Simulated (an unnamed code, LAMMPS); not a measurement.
**Structural relaxation of glassy CaAl2SiO6 (110 atoms)**

Wanted: the relaxed structure of glassy CaAl2SiO6 (110 atoms) and its electronic structure.

Main program and level: unnamed code; Kohn-Sham DFT, PBE, PAW (set soft_2), plane waves.

**Experiments to compare with.** A Ca0.33Al0.67Si0.33O2 glass plate was measured by high-energy x-ray diffraction at 20 K and the Si-O distance was fitted in the PDF (“Polyhedral units and network connectivity in calcium aluminosilicate glasses from high-energy x-ray diffraction”, 2000, arxiv:cond-mat/0007490): nearest Si–O distance 1.6 Å; nearest Al–O distance 1.75 Å; number of O about Al 3.95; nearest Ca–O distance 2.34 Å; number of O about Ca 5.3.

## 1. Set-up

The cell holds 110 atoms: 22 Al, 11 Ca, 66 O and 11 Si. Its edges and angles: a = 11.054 Å, b = 11.054 Å, c = 11.054 Å, α = 90.0°, β = 90.0°, γ = 90.0°. 110 atoms (22 Al, 11 Ca, 66 O, 11 Si) placed at random at 2.9 g/cm³, melted at 4500 K for 20 ps at fixed volume with the Morse and Coulomb pair potential with partial charges (Pedone, Malavasi, Menziani, Cormack and Segre, J. Phys. Chem. B 110, 11780 (2006)). Quenched from 4500 K to 300 K at 10 K/ps and fixed volume, held 20 ps at zero pressure.

Limits known from the start: The quench rate of 10 K/ps is orders of magnitude faster than experiment, which tends to freeze in extra defects. The network of bonds at the start is that of the classical potential that made the cell. Only the Γ point is sampled, in a cell whose shortest periodic width is 11 Å.

## 2. Single point at the start

A single point comes first, to see the forces before anything moves.

input.yaml

```yaml
crystal:
  lattice:
    - [11.0538, 0.0, 0.0]
    - [0.0, 11.0538, 0.0]
    - [0.0, 0.0, 11.0538]
  atoms:
    - { symbol: Al, position: [0.20535, 0.29945, 0.41828] }
    - { symbol: Al, position: [0.07826, 0.80417, 0.52881] }
    - { symbol: Al, position: [0.96954, 0.86503, 0.77086] }
    - { symbol: Al, position: [0.59691, 0.12986, 0.86326] }
    [... 100 atom lines left out ...]
    - { symbol: Si, position: [0.32314, 0.03083, 0.8503] }
    - { symbol: Si, position: [0.96131, 0.13885, 0.80892] }
    - { symbol: Si, position: [0.05212, 0.44949, 0.24917] }
    - { symbol: Si, position: [0.55603, 0.78193, 0.67526] }
    - { symbol: Si, position: [0.61881, 0.36417, 0.69884] }
    - { symbol: Si, position: [0.84611, 0.37776, 0.5266] }
kpoints:
  mp_grid: { grid: [1, 1, 1] }
hamiltonian:
  xc: pbe
scf:
  occupations: { method: fixed }
output:
  forces: true
  stress: true
  populations: true
  dos:
    method: { smearing: { sigma: 0.08 } }
    de: 0.1
    projected: { site_lists: { Al: [Al], Ca: [Ca], O: [O], Si: [Si] } }
  eigenvalues: true
```

Command:

```console
$ dft run input.yaml --threads 4 --pin off --max-ram 8192MiB --backend cpu --events-out ev --progress --plain --runs-dir out
```

Wall time 11 s (4 threads of Intel Xeon 6975P-C (Granite Rapids), shared host); peak memory 1.9 GiB.

The run gave:

```
free energy                                      : -76399.6916 eV
free energy per atom                             : -694.5427 eV/atom
SCF cycles                                       : 9
pressure                                         : 9.131 GPa
r.m.s. force component                           : 1.046 eV/Å
longest force                                    : 3.87 eV/Å
Fermi energy                                     : 5.711 eV
gap (highest filled to lowest empty level) : 3.226 eV
spilling of the projection                       : 0.01201
```

The r.m.s. force component of 1.0 eV/Å and the pressure of 9.1 GPa set the starting point.

Neighbours are counted within 2.33 Å (O-Al), 3.22 Å (O-Ca), 2.12 Å (O-Si).

Length of the force by element and coordination:

```
element  coordination  atoms  mean length of the force (eV/Å)  spread  least   most
     Al           all     22                             1.50   0.645  0.286   2.80
     Al             4     20                             1.42   0.627  0.286   2.80
     Al             5      2                             2.26  0.0113   2.25   2.27
     Ca           all     11                             1.15   0.367  0.750   1.98
     Ca             5      1                            0.922       0  0.922  0.922
     Ca             6      2                             1.12   0.174  0.942   1.29
     Ca             7      4                             1.41   0.388  0.931   1.98
     Ca             8      4                            0.972   0.302  0.750   1.48
      O           all     66                             1.69   0.767  0.512   3.87
      O             2      8                             1.79   0.459   1.14   2.82
      O             3     40                             1.64   0.728  0.512   3.76
      O             4     15                             1.72   0.910  0.577   3.87
      O             5      3                             1.83    1.04  0.578   3.13
     Si           all     11                             2.17   0.873  0.756   3.43
```

## 3. Cell and atoms relaxed

The cell is relaxed with the atoms, since the starting lattice needn't suit this functional.

input.yaml, the sections that differ from step 2:

```yaml
output:
  forces: true
relax:
  f_tol: 0.05
  max_steps: 200
  cell: {}
# crystal, kpoints, hamiltonian, scf: as in step 2
```

It took 2.8 min on 4 threads; peak memory 1.8 GiB.

The steps of the relaxation (22 of 25):

```
step  energy less that of the first step (eV)  largest force component (eV/Å)  pressure (GPa)  volume (Å³)
   1                                   0.0000                          3.7159            9.13      1350.63
   2                                  -4.9905                          1.9340            4.66      1375.60
   3                                  -7.5932                          0.8041           -0.34      1409.63
   4                                  -7.9992                          0.5496            0.20      1408.20
   6                                  -8.1495                          0.2001            0.10      1408.25
   7                                  -8.1937                          0.0737           -0.01      1409.38
   8                                  -8.2182                          0.0620            0.02      1409.70
   9                                  -8.2192                          0.1450           -0.05      1410.70
  10                                  -8.2161                          0.2036           -0.04      1410.18
  11                                  -8.2323                          0.0808            0.05      1409.77
  12                                  -8.2364                          0.0408           -0.03      1410.16
  14                                  -8.2398                          0.0679            0.01      1410.34
  15                                  -8.2389                          0.0796            0.06      1410.32
  16                                  -8.2380                          0.0594           -0.01      1411.06
  17                                  -8.2434                          0.0499            0.00      1410.65
  18                                  -8.5106                          0.0496            0.35      1410.65
  19                                  -8.4672                          0.1292           -0.05      1420.19
  20                                  -8.4847                          0.0753           -0.20      1420.11
  22                                  -8.5289                          0.0491            0.03      1417.84
  23                                  -8.5209                          0.0883            0.03      1417.24
  24                                  -8.5297                          0.0299            0.01      1418.16
  25                                  -8.5314                          0.0299            0.01      1418.16
```

Relaxation steps 5, 10, 15, 19, 23 were tried and not accepted.

```
     cell as run  before   after  change
           a (Å)  11.054  11.010  -0.4 %
           b (Å)  11.054  11.304  +2.3 %
           c (Å)  11.054  11.398  +3.1 %
           α (°)   90.00   89.67  -0.4 %
           β (°)   90.00   89.46  -0.6 %
           γ (°)   90.00   88.94  -1.2 %
volume (Å³/atom)   12.28   12.89  +5.0 %
```

The atoms that moved most (Å, as changes of fractional coordinates times the final cell):

```
atom      dx      dy      dz  length
 O97  -0.068   0.279  -0.478   0.558
 O96  -0.384  -0.168   0.301   0.516
Ca26   0.290  -0.201  -0.158   0.386
Ca29   0.064   0.153   0.347   0.385
Ca24  -0.073   0.199  -0.307   0.373
 O46  -0.255   0.146  -0.213   0.363
Ca31   0.263   0.171  -0.177   0.361
 O40   0.168  -0.291   0.093   0.349
```

The relaxation changed the energy by -77.6 meV/atom, and atoms moved by 0.21 Å r.m.s., 0.56 Å at most.

## 4. Distances and neighbours after relaxation

Bonds before and after, by the cutoffs listed below:

```
pair  bonds before  bonds after  mean before (Å)  mean after (Å)  spread before (Å)  spread after (Å)
O-Al            91           91            1.777           1.804              0.116             0.081
O-Ca            69           67            2.490           2.469              0.190             0.193
O-Si            44           44            1.608           1.644              0.052             0.032
```

Density 2.81 g/cm³, 12.89 Å³ an atom.

Pair distribution functions g(r), in bins of 0.2 Å:

```
r (Å)  total   O-O   O-Al  O-Ca   O-Si  Al-Al  Al-Ca
 1.60   1.52  0.00   0.42  0.00  11.80   0.00   0.00
 1.80   2.52  0.00  10.10  0.00   0.79   0.00   0.00
 2.00   0.07  0.00   0.30  0.00   0.00   0.00   0.00
 2.20   0.32  0.00   0.17  2.34   0.00   0.00   0.00
 2.40   0.44  0.04   0.00  3.54   0.00   0.00   0.00
 2.60   0.93  1.96   0.00  1.84   0.00   0.00   0.00
 2.80   1.38  3.21   0.25  0.99   0.00   0.29   0.86
 3.00   1.14  1.83   0.34  0.42   0.00   2.82   1.79
 3.20   1.16  1.30   0.58  0.46   0.22   4.14   1.62
 3.40   1.04  0.81   1.25  0.27   1.08   1.83   2.81
 3.60   0.88  0.48   0.99  0.72   1.25   1.09   1.78
 3.80   0.93  0.65   1.24  0.86   1.34   0.16   0.97
 4.00   0.97  0.60   1.54  0.73   1.61   0.75   0.57
 4.20   1.11  0.63   1.48  1.27   2.18   0.93   0.52
 4.40   1.12  0.76   1.83  1.00   1.57   0.36   0.73
 4.60   0.96  0.94   1.01  1.36   0.81   0.99   0.55
 4.80   1.00  1.12   0.61  1.90   0.64   0.81   0.81
 5.00   1.01  1.39   0.72  1.06   0.53   1.40   0.66
 5.20   1.00  1.36   0.82  0.80   0.60   0.95   0.94
 5.40   0.99  1.30   0.82  0.72   0.72   0.72   0.95
```

Bonds by pair of elements; cutoffs follow the first minimum of g(r), held within bounds set by covalent radii, and pairs that aren't listed don't count as bonded:

```
pair A-B  cutoff (Å)  bonds  mean length (Å)  spread (Å)  shortest (Å)  B about A  A about B
    O-Al        2.48     91             1.80       0.081          1.68       1.38       4.14
    O-Ca        2.98     67             2.47       0.193          2.14       1.01       6.09
    O-Si        2.12     44             1.64       0.032          1.60      0.667          4
```

How many atoms have how many bonded neighbours:

```
element  mean  2   3   4  5  6  7
     Al  4.14  0   0  19  3  0  0
     Ca  6.09  0   0   1  0  7  3
      O  3.06  9  45  11  1  0  0
     Si     4  0   0  11  0  0  0
```

Bond angles (no mean is given where the spread exceeds 20°):

```
  angle  count  mean (°)  spread (°)
 O-Ca-O    174         -           -
 O-Al-O    144       109        14.6
Al-O-Ca     76       104        18.3
 O-Si-O     66       109         5.5
Ca-O-Si     43       109        17.4
```

Oxygen atoms by the number of network formers (Si, P, Ge, B, Al, As, Ga) bound to them:

```
network formers bound to O  O atoms  per cent
                         0        0         0
                         1        8      12.1
                         2       47      71.2
                         3       11      16.7
```

Network units: each former by its oxygen neighbours and how many of them bridge to another former:

```
former  O neighbours  bridging O  atoms
    Si             4           3      5
    Si             4           4      6
    Al             4           3      3
    Al             4           4     16
    Al             5           5      3
```

Bond length by coordination (bonds to H left out):

```
element  coordination  atoms  mean bond length (Å)
     Al             4     19                  1.78
     Al             5      3                  1.90
     Ca             4      1                  2.31
     Ca             6      7                  2.44
     Ca             7      3                  2.55
      O             2      9                  1.69
      O             3     45                  1.96
      O             4     11                  2.15
      O             5      1                  2.39
```

Rings of the network by King's shortest-path rule, up to 12 atoms, one path for each pair of neighbours; H, halogens, alkali and alkaline-earth atoms are left out, and the last column divides by all other atoms, bonded or not:

```
ring size (atoms)  rings  per network atom
                4      1              0.01
                6      7             0.071
                8     17             0.172
               10     22             0.222
               12     20             0.202
```

Counting bonds as in the table, 86 % of Al atoms have 4, 64 % of Ca atoms have 6, 68 % of O atoms have 3 and all Si atoms have 4 bonded neighbours. 71 % of the oxygens bridge two formers (Si and Al) and 12 % are non-bridging; 17 % join three. The commonest Al unit has 4 oxygens, 4 of them shared with other formers (16 of 22 atoms). Rings of 10 atoms are the most common (33 % of those counted); sizes run from 4 to 12, where the search stops.

## 5. Single point at the relaxed geometry

One more single point at the end of the walk gives the fuller output and checks the residual forces.

input.yaml

```yaml
crystal:
  lattice:
    - [11.00924, 0.1028, 0.05303]
    - [0.1028, 11.30331, 0.03281]
    - [0.05303, 0.03281, 11.39755]
  atoms:
    - { symbol: Al, position: [0.20342, 0.28974, 0.42111] }
    - { symbol: Al, position: [0.07993, 0.79818, 0.52567] }
    - { symbol: Al, position: [0.96059, 0.87111, 0.7648] }
    - { symbol: Al, position: [0.59511, 0.12937, 0.8703] }
    [... 100 atom lines left out ...]
    - { symbol: Si, position: [0.31659, 0.03601, 0.84379] }
    - { symbol: Si, position: [0.95148, 0.13252, 0.80425] }
    - { symbol: Si, position: [0.0603, 0.45894, 0.2679] }
    - { symbol: Si, position: [0.55003, 0.77393, 0.65154] }
    - { symbol: Si, position: [0.62652, 0.37096, 0.71584] }
    - { symbol: Si, position: [0.84779, 0.37707, 0.52573] }
kpoints:
  mp_grid: { grid: [1, 1, 1] }
hamiltonian:
  xc: pbe
scf:
  occupations: { method: fixed }
output:
  forces: true
  stress: true
  populations: true
  dos:
    method: { smearing: { sigma: 0.08 } }
    de: 0.1
    projected: { site_lists: { Al: [Al], Ca: [Ca], O: [O], Si: [Si] } }
  eigenvalues: true
  write_density: true
  write_potential: true
  volumetric_format: npy
```

It took 12 s on 4 threads; peak memory 2 GiB.

The run gave:

| Property | Result |
| --- | --- |
| free energy | -76408.2230 eV |
| free energy per atom | -694.6202 eV/atom |
| SCF cycles | 9 |
| pressure | 0.01079 GPa |
| r.m.s. force component | 0.00668 eV/Å |
| longest force | 0.03012 eV/Å |
| Fermi energy | 4.845 eV |
| gap (highest filled to lowest empty level) | 3.507 eV |
| spilling of the projection | 0.01188 |

Löwdin charges by element and coordination (they lack the spilled electrons, 0.067 e an atom on average):

```
element  coordination  atoms  mean charge (e)  spread   least    most
     Al           all     22             1.28  0.0576    1.14    1.37
     Al             4     19             1.29  0.0597    1.14    1.37
     Al             5      3             1.24  0.0141    1.23    1.26
     Ca           all     11             1.81  0.0192    1.78    1.84
     Ca             4      1             1.82       0    1.82    1.82
     Ca             6      7             1.81  0.0184    1.78    1.84
     Ca             7      3             1.80  0.0218    1.79    1.84
      O           all     66           -0.896  0.0738   -1.10  -0.795
      O             2      9           -0.844  0.0279  -0.893  -0.811
      O             3     45           -0.895  0.0732   -1.10  -0.795
      O             4     11           -0.943  0.0754   -1.08  -0.808
      O             5      1           -0.906       0  -0.906  -0.906
     Si           all     11             1.67  0.0368    1.62    1.72
```

Density of states as counts of states in windows of 1 eV (from the Fermi level), total and the larger projections:

```
from (eV)  to (eV)  total   O p
      -14       -9    0.0   0.0
       -9       -8    8.0   5.3
       -8       -7   10.1   7.0
       -7       -6   23.0  17.2
       -6       -5   38.5  29.7
       -5       -4   46.9  37.6
       -4       -3   65.1  56.0
       -3       -2   80.4  73.8
       -2       -1   86.5  81.7
       -1        0   36.8  35.1
        0        1    0.7   0.6
        1        3    0.0   0.0
        3        4    2.0   0.0
        4        5    2.6   0.3
```

The curve was stored every 0.100 eV, coarse against its broadening of 0.08 eV, so these counts are rough.

With fixed occupations the program's Fermi level is the highest filled level; weight inside the gap is the broadening of levels at its edges.

Between -26 and -14 eV lie 198 more states.

The levels nearest the highest filled one (over half full), pooled over k-points and spins:

```
level less the highest filled one (eV)  occupation
                                -0.457           2
                                -0.446           2
                                -0.304           2
                                -0.290           2
                                -0.247           2
                                     0           2
                                  3.51           0
                                  4.85           0
                                  5.05           0
                                  5.15           0
                                  5.21           0
                                  5.32           0
```

Mean Löwdin charges: Al +1.28, Ca +1.81, O -0.90, Si +1.67 e (they miss 1.2 % of the electrons, so they add up to more than the cell's charge).

## 6. Outcome

| Quantity | Value |
| --- | --- |
| energy change in the relaxation | -77.56 meV/atom |
| r.m.s. displacement | 0.207 Å |
| largest displacement | 0.558 Å |
| free energy per atom | -694.6202 eV/atom |
| pressure | 0.01079 GPa |
| r.m.s. force component | 0.00668 eV/Å |
| gap (highest filled to lowest empty level) | 3.507 eV |
| wall time of the 3 DFT runs | 3.2 min |

What this shows: Relaxation lowers the energy by 77.6 meV/atom and moves atoms by 0.21 Å r.m.s.; the r.m.s. force component goes from 1.0 to 0.0067 eV/Å, the pressure goes from 9.1 to 0.011 GPa, and the gap from 3.23 to 3.51 eV. Displacements are taken in the final cell, so they leave out its strain. By the final cutoffs 5 of 204 bonded pairs parted and 3 joined. The cell grew by 5.0 % in volume. From the first step to the last the energy fell by 8.531 eV, and the largest move was 0.56 Å (O97). The O-Si bonds change most in mean length: from 1.608 Å (spread 0.052) to 1.644 Å (spread 0.032). Counting bonds as in the table, 86 % of Al atoms have 4, 64 % of Ca atoms have 6, 68 % of O atoms have 3 and all Si atoms have 4 bonded neighbours. 71 % of the oxygens bridge two formers (Si and Al) and 12 % are non-bridging; 17 % join three. The highest filled and lowest empty levels differ by 3.51 eV (at Γ alone); a semilocal functional tends to put such gaps too low. In a disordered cell it changes from sample to sample, and tail or defect levels can set it.

**Limits.** The starting topology of bonds comes from the classical model; in DFT 5 of its 204 bonded pairs passed out of the cutoffs and 3 came within them.

Against the measurements quoted at the start:

```
             quantity  measured  this cell  difference             method of the measurement
nearest Si–O distance     1.6 Å     1.64 Å      +2.7 %  high-energy XRD, Gaussian fit to PDF
nearest Al–O distance    1.75 Å     1.78 Å      +1.7 %  high-energy XRD, Gaussian fit to PDF
 number of O about Al      3.95       4.14      +4.7 %  high-energy XRD, Gaussian fit to PDF
nearest Ca–O distance    2.34 Å     2.33 Å      -0.4 %  high-energy XRD, Gaussian fit to PDF
 number of O about Ca       5.3       6.09     +14.9 %  high-energy XRD, Gaussian fit to PDF
```

The cell differs from the measured distances by up to 2.7 % and neighbour counts by up to 14.9 %. Distances of this cell are positions of the first main peak of g(r), or bond means where the peak is narrow; means over all bonds within a cutoff lie farther out for broad shells. The network comes from the model that made the cell; in DFT 5 of its 204 bonded pairs passed out of the cutoffs and 3 came within them. Our coordination numbers hang on a cutoff, and experiments count neighbours in their own ways.

[Logs are printed without paths, hosts, clocks, repeated set-up lines and the standing remarks that a program may print on its own settings, such as how far it seeks lower states.]

[Hosts, paths, dates, database ids (printed as entryN), source tags and the programs' standing remarks are cut or masked in the printed files.]
